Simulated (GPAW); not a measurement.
# Bands by layer and vacuum level of monolayer GaS, part 3 of 4

Aim: the bands that angle-resolved photoemission would see on monolayer GaS, and the vacuum level.

GPAW 26.7.0; DFT, PBE, PAW datasets of GPAW, plane waves, scalar-relativistic.

So far, gap on the k-mesh (eV): step 2 (the crystal that the slab is cut from) 1.57.

### 4. Bands by layer

The main run: bands along the zone's path, the DOS and the planar potential.

File run.py:

```python
import json
import numpy as np
from ase import Atoms
from ase.parallel import paropen
from gpaw import GPAW, PW, FermiDirac, Mixer, MixerDif, setup_paths

atoms = Atoms(['S', 'Ga', 'Ga', 'S'],
              cell=[[3.644761, -1e-06, 0.0], [-1.822381, 3.156456, 0.0], [0.0, 0.0, 19.65]],
              scaled_positions=[[0.666666, 0.333331, 0.618718], [0.333333, 0.666667, 0.563026], [0.333333, 0.666667, 0.436974], [0.666666, 0.333331, 0.381282]],
              pbc=(True, True, True))
params = dict(mode=PW(420),
              xc='PBE',
              kpts={'size': (12, 12, 1), 'gamma': True},
              occupations=FermiDirac(0.02),
              nbands=-8,
              maxiter=200,
              txt='gs.txt',
              mixer=Mixer(0.05, 8, 80))
atoms.calc = calc = GPAW(**params)
atoms.get_potential_energy()
ef = calc.get_fermi_level()
nk, ns = len(calc.get_ibz_k_points()), calc.get_number_of_spins()
out = dict(free=atoms.get_potential_energy(force_consistent=True), ef=ef, nel=calc.get_number_of_electrons(), cell=atoms.cell[:], frac=atoms.get_scaled_positions(wrap=False),
           eig=[[calc.get_eigenvalues(k, s) for k in range(nk)] for s in range(ns)], forces=atoms.get_forces(apply_constraint=False))
out['v'] = calc.get_electrostatic_potential().mean(axis=(0, 1))
out['site_potential'] = calc.get_atomic_electrostatic_potentials()
dos = calc.dos(shift_fermi_level=False)
e = ef + np.arange(-30, 12, 0.05)
out['e'], out['dos'] = e - ef, dos.raw_dos(e, width=0.12)
kpts = [[0.333333, 0.333333, 0.0], [0.316667, 0.316667, 0.0], [0.3, 0.3, 0.0], [0.283333, 0.283333, 0.0], ..., [0.35, 0.3, 0.0]]  # list cut here
bands = calc.fixed_density(kpts=kpts, symmetry='off', txt='bands.txt', convergence={'bands': -2})
out['band_e'] = [[bands.get_eigenvalues(k, s) for k in range(len(kpts))] for s in range(ns)]
bands.write('bands.gpw', mode='all')
with paropen('out.json', 'w') as f:
    json.dump(out, f, default=lambda a: a.tolist())
```

Launch:

```bash
$ OMP_NUM_THREADS=1 mpirun -n 4 gpaw python run.py > run.log
```

Numbers of over 12 decimals in the logs are rounded to 6 here.

The log of the run:

```text
__  _  _
 | _ |_)|_||  |
 |__||  | ||/\| - 26.7.0

units:  Angstrom and eV
cores:  4
OpenMP: True

Versions:

Paths:

Git-hashes:

OMP_NUM_THREADS: 1

Environment variables:
  GPAW_CPUPY:          False
  GPAW_DEBUG:          False
  GPAW_MPI_BACKEND:    cgpaw
  GPAW_MPI_OPTIONS:    None
  GPAW_NO_C_EXTENSION: False
  GPAW_NO_GPU_MPI:     False
  GPAW_TRACE:          False
  GPAW_USE_GPUS:       False

Input parameters:
  mode=PW(ecut=420.0),
  kpts=MonkhorstPack(size=(12, 12, 1), gamma=True),
  maxiter=200,
  mixer=Pulay(name='pulay', nmaxold=8, beta=0.05, weight=80, sigma=0.015, g_ss=None),
  nbands=-8,
  occupations=Occupations(name='fermi-dirac', width=0.02, fixmagmom=False),
  xc=XC(name='PBE')

Diagonalizing LCAO Hamiltonian
Converting LCAO to pw mode

           S
        Ga

        Ga

           S

Atoms  # Å, Bohr magnetons
|   | symbol |         x |        y |         z |    initial magnetic moments |
|---|--------|-----------|----------|-----------|-----------------------------|
| 0 |      S |  1.822382 | 1.052144 | 12.157809 | ( 0.0000,  0.0000,  0.0000) |
| 1 |     Ga | -0.000002 | 2.104305 | 11.063461 | ( 0.0000,  0.0000,  0.0000) |
| 2 |     Ga | -0.000002 | 2.104305 |  8.586539 | ( 0.0000,  0.0000,  0.0000) |
| 3 |      S |  1.822382 | 1.052144 |  7.492191 | ( 0.0000,  0.0000,  0.0000) |

Unit cell  # Å
| periodic |         x |         y |         z |   lengths |     angles |
|----------|-----------|-----------|-----------|-----------|------------|
|      yes |  3.644761 | -0.000001 |  0.000000 |  3.644761 |  90.000000 |
|      yes | -1.822381 |  3.156456 |  0.000000 |  3.644762 |  90.000000 |
|      yes |  0.000000 |  0.000000 | 19.650000 | 19.650000 | 120.000020 |

Number of symmetries: 2
Symmetry operations  # r_c * U_cc + t_c -> r_c
|   | kind |            matrix            |
|---|------|------------------------------|
| 0 |  E   |  1, 0, 0,  0, 1, 0,  0, 0, 1 |
| 1 |  σ   |  1, 0, 0,  0, 1, 0,  0, 0,-1 |

BZ-sampling:
  Number of BZ points: 144
  Number of IBZ points: 74

  Monkhorst-Pack size: [12, 12, 1]
  Monkhorst-Pack shift: [0.041667, 0.041667, 0.0]

K-points  # in reciprocal-cell coordinates
|     |                                coordinates |     weight |
|-----|--------------------------------------------|------------|
|   0 | ( -0.00000000,  -0.00000000,   0.00000000) | 0.00694444 |
|   1 | ( -0.00000000,   0.08333333,   0.00000000) | 0.01388889 |
|   2 | ( -0.00000000,   0.16666667,   0.00000000) | 0.01388889 |
|   3 | ( -0.00000000,   0.25000000,   0.00000000) | 0.01388889 |
|   4 | ( -0.00000000,   0.33333333,   0.00000000) | 0.01388889 |
|   5 | ( -0.00000000,   0.41666667,   0.00000000) | 0.01388889 |
|   6 | ( -0.00000000,   0.50000000,   0.00000000) | 0.00694444 |
|   7 | (  0.08333333,  -0.41666667,   0.00000000) | 0.01388889 |
|   8 | (  0.08333333,  -0.33333333,   0.00000000) | 0.01388889 |
|   9 | (  0.08333333,  -0.25000000,   0.00000000) | 0.01388889 |
| ... |                                            |            |
|  73 | (  0.50000000,   0.50000000,   0.00000000) | 0.00694444 |

Plane wave coefficients: 4470
Cutoff: 420.0 eV

Spin-components: 1 (collinear spins)
Bands:           17
Projectors:      20
Spin-degeneracy: 2
Datatype:        complex128

  Storage: CPU
  Wave functions: 87_778_208 bytes (21_944_552 per core)
  Projectors: 118_758_752 bytes (29_689_688 per core)

Parallelization:
  kpt:    4
  domain: 1
  band:   1

Density:
  Valence electrons: 18.0
  Components: 1
  Grid points: [18 18 96]
  Charge: 0.0  # |e|

Potential:
  Grid points: [18 18 96]

species:
  S:
    name:    Sulfur
    Z:       16.0
    valence: 6
    core:    10
    charge:  0.0  # [|e|]
    file:    S.PBE.gz
    compensation charges:
      type: gauss
      rc: 0.24  # [Å]
      lmax: 2
    cutoffs:
      filter: 1.77  # [Å]
      core: 1.66  # [Å]
    projectors
    | kind |    occ | energy [eV] | rcut [Å] |
    |------|--------|-------------|----------|
    |   3s |  2.000 |     -17.254 |    0.974 |
    |   3p |  4.000 |      -7.008 |    0.979 |
    |    s |        |       9.957 |    0.974 |
    |    p |        |      20.203 |    0.979 |
    |    d |        |       0.000 |    0.900 |

    Using partial waves for S as LCAO basis

  Ga:
    name:    Gallium
    Z:       31.0
    valence: 3
    core:    28
    charge:  0.0  # [|e|]
    file:    Ga.PBE.gz
    compensation charges:
      type: gauss
      rc: 0.37  # [Å]
      lmax: 2
    cutoffs:
      filter: 2.06  # [Å]
      core: 4.17  # [Å]
    projectors
    | kind |    occ | energy [eV] | rcut [Å] |
    |------|--------|-------------|----------|
    |   4s |  2.000 |      -8.945 |    1.164 |
    |   4p |  1.000 |      -2.580 |    1.164 |
    |    s |        |      18.266 |    1.164 |
    |    p |        |      24.631 |    1.164 |
    |    d |        |       0.000 |    1.164 |

    Using partial waves for Ga as LCAO basis

Reference energy: -127484.582853  # eV

eigensolver:
  PPCG
  Converge bands: occupied
  niter=2

density mixing:
  Pulay-Mixer
  Linear mixing parameters: 0.05
  Old densities: 8
  Fourier metric: weight=80, sigma=0.015

occupation numbers:
  Fermi-Dirac:
    width: 0.0200  # eV

poisson solver:
  ecut: 3360.0  # eV

xc functional:
  name: PBE with 2 nearest neighbor stencil

Initialization done in: 1.292 s

convergence criteria:
- Maximum [total energy] change in last 3 cyles: 0.0005 eV / valence electron
- Maximum integral of absolute [dens]ity change: 0.0001 electrons / valence electron
- Maximum integral of absolute [eigenst]ate change: 4e-08 eV^2 / valence electron
maximum number of iterations: 200

SCF iterations
|iter     |     time |      energy | eigst |  dens |
|---------|----------|-------------|-------|-------|
|iter:   1|       0s |  -16.953034 | -0.25 |       |
|iter:   2|       3s |  -16.885702 | -1.73 | -0.91 |
|iter:   3|       5s |  -16.645575 | -2.05 | -0.95 |
|iter:   4|       8s |  -16.623008 | -2.83 | -1.18 |
|iter:   5|      10s |  -16.605075 | -2.34 | -1.28 |
|iter:   6|      13s |  -16.620594 | -2.69 | -1.61 |
|iter:   7|      16s |  -16.600770 | -2.97 | -1.76 |
|iter:   8|      18s |  -16.600804 | -4.59 | -2.60 |
|iter:   9|      21s |  -16.600958c| -4.93 | -2.60 |
|iter:  10|      24s |  -16.600764c| -4.44 | -2.59 |
|iter:  11|      26s |  -16.600758c| -5.85 | -2.95 |
|iter:  12|      29s |  -16.600733c| -5.53 | -2.97 |
|iter:  13|      31s |  -16.600737c| -5.72 | -3.37 |
|iter:  14|      34s |  -16.600736c| -7.32 | -3.57 |
|iter:  15|      37s |  -16.600737c| -6.39 | -3.66 |
|iter:  16|      39s |  -16.600737c| -6.89 | -3.73 |
|iter:  17|      41s |  -16.600737c| -7.57c| -4.41c|

Converged in 17 steps
SCF loop duration: 43.779 s (2.575 s/step)
Energy contributions relative to reference atoms: (reference = -127484.582853)

Energy contributions:
  Kinetic:          31.422669
  Coulomb:         -28.914743
  Zero:              0.140055
  External:          0.000000
  Xc:              -19.248717
  Entropy:          -0.000000
  Spinorbit:         0.000000
  ----------------------------
  Free energy:     -16.600737
  Extrapolated:    -16.600737

dipole moment: (-0.916949, 0.529305, -0.000285)  # |e|*Ang

Fermi level: -1.424
Eigenvalues  # (at kpt = [-0.000, -0.000, 0.000])
| band index |      eig [eV] | occ [0-2] |
|------------|---------------|-----------|
|          0 |       -15.620 |     2.000 |
|          1 |       -15.444 |     2.000 |
|          2 |        -8.302 |     2.000 |
|          3 |        -5.664 |     2.000 |
|          4 |        -3.325 |     2.000 |
|          5 |        -3.325 |     2.000 |
|          6 |        -3.234 |     2.000 |
|          7 |        -3.233 |     2.000 |
|          8 |        -2.525 |     2.000 |
|          9 |        -0.088 |     0.000 |
|         10 |         1.024 |     0.000 |
|         11 |         2.839 |     0.000 |
|         12 |         2.839 |     0.000 |
|         13 |         3.401 |     0.000 |
|         14 |         3.468 |     0.000 |
|         15 |         4.056 |     0.000 |
|         16 |         4.056 |     0.000 |

Gap: 2.331 eV
Transition (v -> c):
  (s=0, k=23, n=8, [0.17, -0.08, 0.00]) -> (s=0, k=0, n=9, [-0.00, -0.00, 0.00])
Direct/indirect transitions are different
Direct gap: 2.437 eV
Transition at: (s=0, k=0, n=8, [-0.00, -0.00, 0.00])

Forces  # eV/Ang
|        x |        y |        z |
|----------|----------|----------|
| -0.00000 |  0.00007 |  0.00341 |  # S    0
|  0.00002 | -0.00005 |  0.01102 |  # Ga   1
|  0.00002 | -0.00005 | -0.01102 |  # Ga   2
| -0.00000 |  0.00007 | -0.00341 |  # S    3

Force computation time: 0.232  # s
```

Wall time 71 s (4 MPI ranks of Arm Neoverse V1, shared host); 4.7 min of CPU time.

This step gave:

```yaml
free_energy: -16.60 eV
fermi_energy: -1.424 eV
gap_on_the_k_mesh: 2.331 eV
ionisation_potential_upper_face: 6.272 eV
upper_vacuum_level_less_the_lowest_empty_level_kohn_sham_affinity: 3.941 eV
ionisation_potential_lower_face: 6.272 eV
```

A(k,E), total over k along the path and E. Zero: valence-band maximum.

Ten even steps from '0' (0.0 eV⁻¹) to '9' (6.8 eV⁻¹), each cell a mean:
```
000000000024443122443100044100
112222112220001200001344410111
000000012210001100000000000000
222244432002221034100000001222
112100000120001211332200143211
000000000002220000002244300000
000000000000000000000000000000
000000000000000000000000000000
000000000000000000000000000000
000000011111111111000000000000
000012210011111001221000000000
002200000248985310000221111100
542100024351014334421012233345
210123553300000331246667510112
012233111000000011000000143100
002442210122222211212221223200
343000011000000011000000000243
100000200000000000200000000001
000012000000000000020000000000
112210000000000000001200000121
000022222222222122211022222000
222100000000000000001221122222
```
Columns: k along the path (Å⁻¹) from 0 to 2.72; rows upwards: E (eV) from -6.71 to 5.46.

A(k,E), top over k along the path and E. Zero: valence-band maximum.

Values in eV⁻¹, 12 rows by 16 columns, each cell a mean:
```
0.19 0.22 0.25 0.29 0.35 0.47 0.57 0.57 0.44 0.47 0.65 0.66 0.65 0.76 0.36 0.18
0.29 0.27 0.44 0.62 0.53 0.41 0.29 0.39 0.34 0.10 0.03 0.04 0.06 0.04 0.19 0.29
0.22 0.20 0.14 0.04 0.19 0.41 0.29 0.37 0.41 0.62 0.59 0.62 0.58 0.61 0.38 0.22
0.01 0.01 0.01 0.01 0.01 0.02 0.31 0.11 0.01 0.01 0.02 0.06 0.09 0.03 0.01 0.01
0.01 0.01 0.01 0.01 0.02 0.02 0.02 0.02 0.02 0.01 0.01 0.01 0.01 0.01 0.01 0.01
0.01 0.02 0.19 0.31 0.30 0.34 0.43 0.40 0.30 0.33 0.31 0.04 0.02 0.01 0.01 0.01
0.62 0.43 0.12 0.08 0.72 1.45 1.80 1.70 1.03 0.72 0.28 0.31 0.35 0.43 0.51 0.63
0.45 0.45 0.74 1.19 0.90 0.36 0.03 0.10 0.79 0.57 1.04 1.20 1.29 1.11 0.52 0.43
0.43 0.81 0.81 0.40 0.39 0.41 0.41 0.42 0.41 0.40 0.31 0.32 0.27 0.38 0.73 0.45
0.50 0.16 0.07 0.40 0.11 0.02 0.01 0.02 0.03 0.33 0.19 0.02 0.01 0.02 0.15 0.50
0.37 0.43 0.40 0.12 0.15 0.05 0.03 0.03 0.10 0.14 0.24 0.37 0.12 0.19 0.34 0.40
0.39 0.30 0.32 0.16 0.10 0.16 0.17 0.18 0.11 0.12 0.23 0.39 0.53 0.52 0.38 0.39
```
Columns: k along the path (Å⁻¹) from 0 to 2.72; rows upwards: E (eV) from -6.71 to 5.46.

A(k,E), middle over k along the path and E. Zero: valence-band maximum.

Ten even steps from '_' (0.01 eV⁻¹) to '@' (1.31 eV⁻¹), each cell a mean:
```
::..________....__..==@@@@@@**------******::____..@@##--::::
==++******++--::::====______----________::++****++::..======
____________..--++::..________::____________________________
==----==%%@@%%**::____......____==++..______________::==--==
++++**==..________....______..::..::**++--::..__::####**++++
::..__________________....::__________..==++**##**::____..::
____________________________________________________________
____________________________________________________________
____________________________________________________________
______________::::::..........::::::________________________
________------::......::::::......::--++--__________________
__::==++..__________..::::::....________..++++----------..__
%%++::__________......______..........______..----======##%%
--::____..::--::....__________........::----------..__..::--
__..--::..::____..______________________________..::--::____
____..--++--::..__..::::::::::::__..::::--====------::..____
..::::________....______________....__________________::::..
..__________..______________________..____________________..
__________..__________________________..____________________
........______....________________..______..____________....
______..==++++**##**####**####++****++==::__..........______
====----..______________________________::==------====--====
```
Columns: k along the path (Å⁻¹) from 0 to 2.72; rows upwards: E (eV) from -6.71 to 5.46.

Peaks of A(k,E) at the labelled points: for each region the eleven nearest the zero at most, each over 6 % of that point's highest, and the highest may be left out; weight and spread sum the levels within three half widths or 0.3 eV, so near peaks share levels. Peaks of the spectral function, the first 40 of 84 rows:

```
point  weight on  E (eV)  A (1/eV)  weight near the peak  rms spread of levels (eV)
    K      total   -6.47     6.247                     1                          0
    K      total   -5.57     6.401                     1                          0
    K      total   -4.01     6.462                     1                          0
    K      total   -3.65     6.277                     1                          0
    K      total   -2.15     6.369                     1                          0
    K      total   -1.53     6.792                     2                      0.098
    K      total   -1.33     6.773                     2                      0.098
    K      total    2.75     6.172                     1                          0
    K      total    3.71     6.346                     1                          0
    K      total    4.93     6.258                     1                          0
    K        top   -6.47     2.069                 0.331                          0
    K        top   -5.57     2.826                 0.442                          0
    K        top   -4.01     2.728                 0.422                          0
    K        top   -3.65     2.878                 0.459                          0
    K        top   -2.15     2.427                 0.381                          0
    K        top   -1.53     2.899                 0.654                      0.092
    K        top   -1.33     1.541                 0.654                      0.092
    K        top    2.75     1.283                 0.207                          0
    K        top    3.71     2.073                 0.327                          0
    K        top    4.93     1.282                 0.204                          0
    K     middle   -6.47      2.11                 0.339                          0
    K     middle   -5.57     0.749                 0.116                          0
    K     middle   -4.01     1.006                 0.157                          0
    K     middle   -3.65     0.521                 0.081                          0
    K     middle   -2.15     1.515                 0.238                          0
    K     middle   -1.53     0.994                 0.692                      0.075
    K     middle   -1.33     3.692                 0.692                      0.075
    K     middle    2.75     3.606                 0.585                          0
    K     middle    3.71       2.2                 0.346                          0
    K     middle    4.93     3.694                 0.592                          0
    Γ      total   -5.89     6.365                     1                          0
    Γ      total   -3.25     6.382                     1                          0
    Γ      total   -0.91     15.74                     4                      0.046
    Γ      total   -0.83     15.75                     4                      0.046
    Γ      total   -0.11     6.485                     1                          0
    Γ      total    2.33     6.357                     1                          0
    Γ      total    3.43     6.243                     1                          0
    Γ      total    5.25     12.79                     2                          0
    Γ        top   -5.89     1.308                 0.205                          0
    Γ        top   -3.25     2.538                 0.398                          0
```

(Continued in part 4 of 4.)

[Logs are printed without paths, hosts, clocks, repeated set-up lines and the standing remarks that a program may print on its own settings, such as how far it seeks lower states.]

[Hosts, paths, dates, database ids (printed as entryN), source tags and the programs' standing remarks are cut or masked in the printed files.]

[Maps of the electrostatic potential energy from the unnamed code leave out the sawtooth potential of an applied field or a dipole correction, so their vacuum need not be flat; work functions include it.]
